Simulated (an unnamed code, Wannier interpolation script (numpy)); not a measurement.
# Berry curvature and Hall response of Gd, part 2 of 3

Wanted: a Wannier model of Gd with spin–orbit coupling, checked against the run, and its Hall response.

unnamed code; PBE with U = 6 eV on Gd, plane waves, spinors with spin–orbit coupling; Wannier interpolation.

So far. Step 2 (The state with spin–orbit coupling): The run ends ferromagnetic, in the typed pattern.

### Step 3. The Wannier set

Level of this step: PBE+U plane-wave DFT on spinors with spin-orbit coupling, PAW potentials; Wannier functions (unnamed code).

The dense sums are done on a tight-binding model made from this coarse mesh. The frozen window covers the Fermi energy, where the model has to be best; the outer window reaches high to give the trial orbitals states to project on.

Trial orbitals: Gd 6s, Gd 6p, Gd 5d and Gd 4f (64 spinor functions). The windows are counted from the Fermi energy of the run before: outer to 24.1 eV above it, frozen to 3.0 eV.

input.yaml

```yaml
crystal:
  lattice:
    - [3.636, 0.0, 0.0]
    - [-1.818, 3.1488683682, 0.0]
    - [0.0, 0.0, 5.7826]
  atoms:
    - { symbol: Gd, position: [0.3333333333, 0.6666666667, 0.25], spin: 7.0, spin_axis: [1.0, 0.0, 0.0] }
    - { symbol: Gd, position: [0.6666666667, 0.3333333333, 0.75], spin: 7.0, spin_axis: [1.0, 0.0, 0.0] }
  symmetry: { detect: false, analysis: as_solved }
kpoints:
  mp_grid: { grid: [7, 7, 4] }
scf:
  occupations: { method: fermi_dirac, width: 0.05 }
  n_extra_bands: 46
  max_iter: 120
hamiltonian:
  xc: pbe
  hubbard: { sites: [{ species: Gd, l: f, u_eff: 6.0 }] }
magnetization:
  noncollinear: true
  spin_orbit: true
checkpoint:
  read: ck
output:
  wannier:
    kmesh: [4, 4, 3]
    projections:
      - { species: Gd, l: s, shell: 6 }
      - { species: Gd, l: p, shell: 6 }
      - { species: Gd, l: d, shell: 5 }
      - { species: Gd, l: f, shell: 4 }
    seedname: w
    disentanglement:
      window: [3.67, 36.45]
      frozen_window: [3.67, 15.32]
      conv_tol: 1.0e-07
      mix: 1.0
    minimise: true
    conv_tol: 1.0e-05
    max_iter: 1500
    write_tb: true
    ahc: { kmesh: [12, 12, 9], sigma_tolerance_s_per_cm: 50.0 }
```

Run with:

```bash
> dft run input.yaml --threads 4 --pin off --max-ram 8192MiB --backend cpu --events-out ev --progress --plain --runs-dir out
```

Numbers of over 12 decimals in the logs are rounded to 6 here.

What it wrote:

```text
Warning: output.wannier: this run holds no symmetry group (crystal.symmetry.detect), so the run can fail to see an end of the output.wannier set that cuts through a set of degenerate bands, and the model can then silently break the crystal's symmetry. What to do: drop crystal.symmetry.analysis: as_solved (on norm-conserving files it can stand beside a Wannier set alone where the run detects its symmetry) and turn symmetry detection on, or check for yourself that at every k-point of the Wannier mesh no band at which the set begins or ends (the .win file names its bands) is degenerate with its neighbour outside the set; [rest of the remark cut]
[...]
Gd: the file doesn't list 6p, so it is added from the neutral free atom; the dataset's partial waves leave at most 3.2e-4 of an orbital's norm unspanned inside its sphere
[...]
Crystal: 2 atoms, lattice volume = 66.207 Å³
Basis set: ecut = 420 eV, 1291 PW (Γ)
Bands: 82, of which v1, the nominal top of the filled ones, is band 36 counted from 1 (35 counted from 0)
Symmetry: 1 space group operations
k-points: 196
Projection manifold: j_resolved (fully-relativistic pseudo-atomic orbitals)
[...]
Stability of the state it starts from, as read at its close in the noncollinear treatment: not read negative (Ritz values of 1 − χ₀K, real part plus size of imaginary part, from 0.33 to 0.41, by its mixing steps under the symmetry group of the SCF that read it)
Starting moments: Σ|m| = 14 μB on 2 of 2 sites; this step starts from the density that it was given
[...]
iter 1 solved again at ethr=1.00e-7 eV; its pass at ethr=3.10e-3 eV (dr2=3.62e-5 eV) is discarded
SCF iter   1: F=—  HF=-18684.552651 eV  |F-HF|=—  |Δ(HF+E_count)|=         —  Δρ=8.02e-7  dr2=1.55e-10  dr2_m=8.35e-11  ethr=1.00e-7  |M|=1.56e1 ∫|m|=1.56e1 μB  |m|>n=0.0e0 m-floor=0.0e0 τ_xc=7.7e-3 mc-row=0.0e0  β_m=0.30  ⟨swp⟩=5.9  Hψ=131645  notcnv=0  defer=2
eigensolver tolerance schedule: the retry pair's looser diagonalisation over-reported the residual by 233794.01 of it (diagonalisation noise at an unbounded share of the residual, at the tolerance the schedule requests for it); recorded, not acted on — ethr = c·dr2/N_el stays at c = 1.0e-1
[...]
SCF iter   2: F=—  HF=-18684.552651 eV  |F-HF|=—  |Δ(HF+E_count)|=   5.10e-7  Δρ=5.65e-7  dr2=8.25e-11  dr2_m=4.44e-11  ethr=1.00e-12  |M|=1.56e1 ∫|m|=1.56e1 μB  |m|>n=0.0e0 m-floor=0.0e0 τ_xc=7.7e-3 mc-row=0.0e0  β_m=0.65  ⟨swp⟩=9.7  Hψ=76117  notcnv=0
SCF iter   3: F=-18684.552651 eV  HF=-18684.552651 eV  |F-HF|=4.00e-11  |Δ(HF+E_count)|=  2.36e-10  Δρ=2.14e-7  dr2=1.92e-11  dr2_m=8.07e-12  ethr=1.00e-12  |M|=1.56e1 ∫|m|=1.56e1 μB  |m|>n=0.0e0 m-floor=0.0e0 τ_xc=7.7e-3 mc-row=0.0e0  ⟨swp⟩=1.0  Hψ=40398  notcnv=0
SCF 1 converged in 3 iterations: F = -18684.552651 eV  dr2 = 1.92e-11
[...]
NSCF: frozen V_eff on 48 k-points
WARN: eigensolver did not converge in 26 slots of this pass, the one above among them; of largest residual over every band (k=12): 1 band(s) unlocked (lowest unlocked band 81, counted from 0; max residual 1.49e-1 eV among the unlocked bands, 1.49e-1 eV over every band); of lowest unlocked band (k=5): band 80
[...]
SCF converged after 3 iterations
Magnetization: |M| = 15.5754 μB,  M = (+15.5754, -0.0000, -0.0000) μB
Absolute magnetization: 15.5756 μB (∫|m|, with the PAW one-centre terms)
  site 0: m = (+7.4601, -0.0000, -0.0000) μB, |m| = 7.4601 μB  (R = 1.47 Å)
  site 1: m = (+7.4601, -0.0000, -0.0000) μB, |m| = 7.4601 μB  (R = 1.47 Å)
Free energy (F): -18684.552651 eV
[...]
Internal energy: -18684.540578 eV  (E = F + TS)
E sigma→0 (E₀):  -18684.546614 eV
Entropy (-TS):   -0.012073 eV (-6.036 meV/atom)
Fermi energy:    12.319204 eV
[...]
--- Hubbard shell moments (per corrected site; Tr N, ν in electrons; μ in μ_B) ---
  shell 0: Tr N=7.0011  μ_S=(+6.9472, +0.0000, -0.0000)  μ_L=(+0.0229, -0.0000, +0.0000)  μ=(+6.9700, +0.0000, +0.0000)  ν=0.2115 along (+1.000, +0.000, -0.000)
  shell 1: Tr N=7.0011  μ_S=(+6.9472, +0.0000, +0.0000)  μ_L=(+0.0229, -0.0000, -0.0000)  μ=(+6.9700, +0.0000, +0.0000)  ν=0.2115 along (+1.000, +0.000, +0.000)
--- Band table (eV; the first three rows and the last of 196) ---
  k-point 0: bands = [... 32 lower, 9.6940, 10.8625, 13.2011, 13.4624, 13.4625, 13.6203, 14.0505, 14.0737, ... 42 higher]
  k-point 1: bands = [... 32 lower, 9.5099, 10.6336, 12.6938, 13.2372, 13.3118, 13.3297, 13.6869, 13.7843, ... 42 higher]
  k-point 2: bands = [... 32 lower, 9.6784, 9.6784, 12.6206, 12.6206, 13.3756, 13.3756, 13.3821, 13.3821, ... 42 higher]
  k-point 195: bands = [... 32 lower, 10.6568, 11.5232, 11.7348, 12.1714, 12.6158, 13.0267, 13.1294, 13.4460, ... 42 higher]
Occupation matrices written to <dir>
Wannier search: line search 1 of at most 1500: gauge-dependent spread (as the search counts it) 40.9972216 Å², largest recent change 1.3e1 Å² and fall left 2.4e-1 Å² against conv_tol 1.0e-5 Å², 0 stops escaped
[...]
WARN: <dir> 538 periodic images of 528 elements of H(R) lie 4.88e-4 to 1.95e-3 Å beyond their element's nearest image, near the 9.77e-4 Å window within which an element is shared among its images; whether they share it moves the interpolated H(k) by 5.8e-2 eV (Frobenius norm, root mean square over the Brillouin zone); at the model's own mesh points H(k) does not change
```

It took 9.9 min on 4 threads of Arm Neoverse N1, shared host; peak memory 2.6 GiB; 39 min of CPU time.

Read from the output:

```
gauge-invariant spread                         : 59.26 Å²
total spread                                   : 78.19 Å²
line searches of the spread                    : 121
subspace iterations                            : 215
mean miss of frozen states between mesh points : 0.002145 eV
```

w.ahc.toml

```text
mesh = [12, 12, 9]
sigma_tolerance_s_per_cm = 50.0
# the errors of sigma are of its sum over the zone: they say nothing of the Wannier model that is summed
dis_n_iter = 215
dis_converged = true
minimise_n_iter = 121
minimise_converged = true
minimise_end = "settled"
b_vectors_match_mmn = true
fermi_source = "both-meshes"

[[fermi]]
fermi_ev = 12.3276
sigma_source = "wannier-interpolation"
sigma_s_per_cm = [301.0955, 45.7552, -4.1657]

[fermi.scan]
fermi_ev = 12.3276
bz_sum = "stratified"
sigma_s_per_cm = [301.0955, 45.7552, -4.1657]
sigma_error_s_per_cm = [2.3066, 2.1866, 4.1201]
stratified_sigma_s_per_cm = [301.0955, 45.7552, -4.1657]
stratified_standard_error_s_per_cm = [2.3066, 2.1866, 4.1201]
near_crossing_error_s_per_cm = 19.7046
filled_states_min_max = [18, 22]
cells_refined = 810

[fermi.scan.terms_ang2]
omega_bar = [0.0176, -0.0008, 0.0000]
d_a = [-0.0070, 0.0013, 0.0000]
d_d = [-0.8295, -0.1248, 0.0112]
```

The run warns that some states missed the solver's threshold; the test on the path below shows whether that reached the model.

### Step 4. Interpolation on dense meshes

The Berry curvature peaks sharply where spin–orbit coupling splits states near the Fermi energy, so the sum is repeated on finer meshes, and a temperature smooths the occupation step.

A script picks the subspace from the projections, lowers the spread by a short descent, and takes spin and orbital operators from the orthonormalised projections. Pairs of states closer than 0.02 eV are damped in the spin and orbital sums (the key broadening serves the optics alone). Meshes are rounded to multiples of the Wannier mesh, and the results are averaged over the point group, which imposes its zeros and equalities. The tops of the windows are set anew from the energies on the Wannier mesh. The key l_leaves_out drops the listed p shells from the orbital operator. Vectors are given as (σ_yz, σ_zx, σ_xy). The axis is that of the majority spin, which the programs print as a positive magnetization (up less down electrons); the magnetic moment of electrons points against their spin, so papers that count along it give the other sign.

berry.in

```
seed = w
model = projections
fermi_energy = 12.31920
temperature = 300
threads = 4
electrons = 20
moments = 6.918 -0.000 -0.000  6.918 -0.000 -0.000
meshes = 16 16 12  36 36 27  52 52 39
reduce_mesh = true
outer_window = 3.67 36.35
frozen_window = 3.67 15.32
subspace_iterations = 15
spread_steps = 150
start = atomic
l_leaves_out = 3 4  # p shells of the metals
broadening = 0.05
plane = -0.0 -0.5 -0.5  0 1 0  0 0 1
plane_points = 61
node_window = 0.2
node_mesh = 10
tight_binding_limit = true
bands_file = bands.tsv
path = 0 0 0  0.5 0 0  0.33333333 0.33333333 0  0 0 0  0 0 0.5  0.5 0 0.5
check_window = 1.5
```

Run with:

```bash
> python berry.py berry.in
```

What it wrote:

```text
Wannier interpolation of Berry-phase quantities

 bands 106, functions 64, k-points 48 (4 4 3), neighbours 8
 states in the outer window: 87 to 89; frozen: 31 to 37
 subspace: Omega_I = 59.5523 A^2 after 15 iterations; least singular value of the projections 4.50e-02; spread descent 150 steps; share on the trial orbitals 0.9940
 total spread 77.8937 A^2
   n      centre (A)                     spread (A^2)
   1    0.1819    2.9415    1.3648     1.8317
   2    0.1820    2.9423    1.5239     1.8311
   3    1.6360    0.2068    4.4161     1.8313
   4    1.6361    0.2074    4.2558     1.8318
   5   -0.6041    2.4607    2.0604     1.8996
   6   -0.6040    2.4599    0.8318     1.8986
[...]
sums are averaged over 8 operations of the point group (4 with time reversal)
 Fermi level of the model for 20 electrons at 300 K: 12.3257 eV (+6 meV from the typed one)

 bands on the path within 1.5 eV of the Fermi level: miss against the run's own, r.m.s. 25.0 meV, largest 109 meV (1122 levels)
 model ready after 109 s

 anomalous Hall conductivity at the Fermi level (S/cm)
   mesh            T = 0: yz          zx          xy    |  T: yz          zx          xy       seconds   points summed
   16   16   12        340.7         0.0         0.0  |       330.6         0.0         0.0      18.9      3072
   36   36   27        342.3         0.0         0.0  |       346.6         0.0         0.0      37.3      6000
   52   52   39        329.5         0.0         0.0  |       348.5         0.0         0.0     100.4     16464
 mesh 16 16 12: spin Hall z:xy x:yz y:zx      20.8     210.5     132.7; orbital    3041.7    3281.5    2691.2; Nernst  -1.392   0.000   0.000
 mesh 36 36 27: spin Hall z:xy x:yz y:zx      80.4     228.7     155.4; orbital    2939.4    3228.8    2822.9; Nernst  -1.019   0.000   0.000
 mesh 52 52 39: spin Hall z:xy x:yz y:zx      80.0     230.9     135.3; orbital    2957.0    3219.1    2892.8; Nernst  -0.774   0.000   0.000
 without the off-diagonal position elements, mesh 36 36 27, at T:       343.9         0.0         0.0
 largest part removed by the averaging on the shifted mesh 16 16 12 (noise of model and mesh): ahc 66, shc 43, ohc 337

 at the Fermi level, T = 300 K: states below 20.000, density of states 1.776 /eV a cell
 anomalous Nernst conductivity yz zx xy (A/(m K)):    -0.774     0.000     0.000
 plasma energies xx yy zz (eV):    3.012    2.978    3.302
 spin moment of the model (muB):   15.486    0.000    0.000
 orbital moment about the atoms (muB):  -0.0380   0.0000   0.0000
 spin Hall conductivity ((hbar/e) S/cm); rows current, columns field
   x         0.0        0.0        0.0
             0.0        0.0      230.9
             0.0     -226.6        0.0
   y         0.0        0.0     -176.3
             0.0        0.0        0.0
           135.3        0.0        0.0
   z         0.0       80.0        0.0
           -85.8        0.0        0.0
             0.0        0.0        0.0
 orbital (atom-centred) Hall conductivity ((hbar/e) S/cm); rows current, columns field
   x         0.0        0.0        0.0
             0.0        0.0     3219.1
             0.0    -2939.9        0.0
   y         0.0        0.0    -3246.3
             0.0        0.0        0.0
          2892.8        0.0        0.0
   z         0.0     2957.0        0.0
         -2942.6        0.0        0.0
             0.0        0.0        0.0
[...]
curvature map on 61 x 61 points: largest |Omega| x y z (A^2)      285.1      866.5        0.6

 touching points of neighbouring bands within 0.2 eV: 11 found (12 s; the search isn't exhaustive)
    k (fractional)              lower band  E-EF (eV)  Chern number
   0.4186   0.3391  -0.2935       21       0.191       -1
   0.4135   0.3368  -0.4996       21       0.005 line or unresolved
  -0.3409  -0.3705   0.0084       20       0.011 line or unresolved
  -0.2808  -0.3572   0.4806       21      -0.043 line or unresolved
  -0.2729  -0.3681  -0.0347       20      -0.026 line or unresolved
  -0.3718  -0.3359  -0.3659       22       0.144 line or unresolved
   0.3758   0.2470  -0.1038       20      -0.111 line or unresolved
   0.3467   0.2957   0.3252       22       0.146       -1
   0.2079  -0.1735  -0.4993       19      -0.186 line or unresolved
   0.2127   0.3963   0.4326       20      -0.141       +1
   0.2721   0.3700  -0.0288       20      -0.029 line or unresolved

 done after 332 s
```

Wall time 5.5 min (4 threads); peak memory 0.73 GiB.

The model follows the run's bands within 1.5 eV of the Fermi energy to 25 meV r.m.s. and 109 meV at worst, inside the 50 and 400 meV that were set as limits.

Wannier model against the run's bands. Electronic bands along the path, in eV, zero at the Fermi level of the self-consistent run; # counts the bands kept:

| point | #3 | #4 | #5 | #6 | #7 | #8 | #9 | #10 |
| --- | --- | --- | --- | --- | --- | --- | --- | --- |
| Γ | -2.63 | -1.46 | 0.88 | 1.14 | 1.14 | 1.30 | 1.73 | 1.75 |
| 0.47 of the way | -1.71 | -0.50 | -0.36 | -0.07 | 0.53 | 0.88 | 0.96 | 1.48 |
| M | -1.45 | -1.08 | -0.94 | -0.61 | -0.24 | 0.88 | 0.89 | 0.90 |
| 0.53 of the way | -1.38 | -0.61 | -0.54 | -0.41 | -0.40 | 0.54 | 0.62 | 0.77 |
| K | -1.15 | -0.63 | -0.51 | 0.05 | 0.17 | 0.21 | 0.47 | 0.53 |
| 0.53 of the way | -1.45 | -0.55 | -0.42 | -0.13 | 0.34 | 0.50 | 0.93 | 1.01 |
| Γ | -2.63 | -1.46 | 0.88 | 1.14 | 1.14 | 1.30 | 1.73 | 1.75 |
| 0.47 of the way | -2.78 | -1.65 | 0.37 | 0.93 | 1.00 | 1.02 | 1.37 | 1.49 |
| A | -2.65 | -2.60 | 0.33 | 0.33 | 1.03 | 1.03 | 1.09 | 1.10 |
| 0.53 of the way | -1.61 | -1.61 | -0.41 | -0.41 | 0.65 | 0.66 | 0.76 | 0.76 |
| L | -1.39 | -1.39 | -0.64 | -0.64 | 0.56 | 0.57 | 1.31 | 1.31 |

The same for DFT:

| point | #3 | #4 | #5 | #6 | #7 | #8 | #9 | #10 |
| --- | --- | --- | --- | --- | --- | --- | --- | --- |
| Γ | -2.62 | -1.46 | 0.88 | 1.14 | 1.14 | 1.30 | 1.73 | 1.75 |
| M | -1.45 | -1.08 | -0.94 | -0.61 | -0.24 | 0.88 | 0.89 | 0.90 |
| K | -1.22 | -0.67 | -0.59 | 0.08 | 0.18 | 0.18 | 0.54 | 0.54 |
| Γ | -2.62 | -1.46 | 0.88 | 1.14 | 1.14 | 1.30 | 1.73 | 1.75 |
| A | -2.64 | -2.64 | 0.30 | 0.30 | 1.06 | 1.06 | 1.06 | 1.06 |
| L | -1.38 | -1.38 | -0.64 | -0.64 | 0.57 | 0.57 | 1.30 | 1.30 |

On the meshes from coarse to fine the Hall conductivity along the spin axis at 300 K reads 331, 347 and 348 S/cm. The last step changes it by under 1 %, so at the Fermi energy the sum has settled for this model.

On the meshes from coarse to fine the spin Hall component x:yz at 300 K reads 210, 229 and 231 (hbar/e) S/cm. The last step changes it by under 1 %, so at the Fermi energy the sum has settled for this model.

T = 300 K, mesh [52, 52, 39]. The anomalous Hall conductivity, yz by shift of the Fermi energy, zero at the neutral filling:

shift of the Fermi energy (eV), anomalous Hall conductivity, yz (S/cm) and a bar from the least value:
```
    -1.50       -182 #######
    -1.40       -247 ######
    -1.30       -274 ######
    -1.20       -462 ####
    -1.10       -672 #
    -1.00       -655 #
    -0.90       -748 
    -0.80       -650 #
    -0.65         86 ###########
    -0.55        405 ###############
    -0.45        -78 #########
    -0.35        123 ###########
    -0.25        174 ############
    -0.15        -28 #########
    -0.05        271 #############
     0.00        348 ##############
     0.05        381 ###############
     0.15        401 ###############
     0.25        469 ################
     0.35        882 #####################
     0.45        792 ####################
     0.55        590 #################
     0.65        634 ##################
     0.80        502 ################
     0.90        676 ##################
     1.00       1377 ############################
     1.10       1566 ##############################
     1.20       1458 #############################
     1.30       1212 #########################
     1.40        885 #####################
     1.50        784 ####################
```

T = 300 K, mesh [52, 52, 39]. Spin Hall conductivity, x:yz against shift of the Fermi energy, zero at the neutral filling:

| shift of the Fermi energy (eV) | spin Hall conductivity, x:yz ((hbar/e) S/cm) |
| --- | --- |
| -1.50 | 112 |
| -1.35 | 172 |
| -1.20 | 339 |
| -1.05 | 339 |
| -0.95 | 332 |
| -0.80 | 409 |
| -0.65 | 200 |
| -0.50 | 259 |
| -0.35 | 230 |
| -0.20 | 401 |
| -0.05 | 270 |
| 0.00 | 231 |
| 0.05 | 203 |
| 0.20 | 89.4 |
| 0.35 | 112 |
| 0.50 | -22.9 |
| 0.65 | 184 |
| 0.80 | -21.3 |
| 0.95 | -96.5 |
| 1.05 | -95 |
| 1.20 | -490 |
| 1.35 | -370 |
| 1.50 | -274 |

[end of part 2 of 3]

[Logs and program files are shortened in this print: banners, set-up blocks, solver, clock and traceback lines can be left out without a mark of their own.]

[Logs are printed without paths, hosts, clocks, repeated set-up lines and the standing remarks that a program may print on its own settings, such as how far it seeks lower states.]

[Hosts, paths, dates, database ids (printed as entryN), source tags and the programs' standing remarks are cut or masked in the printed files.]

[Where a cell is said to come from a database of computed structures, the database is the Materials Project.]

[Lattice constants of own cells that a recipe calls measured were typed without a cited source.]
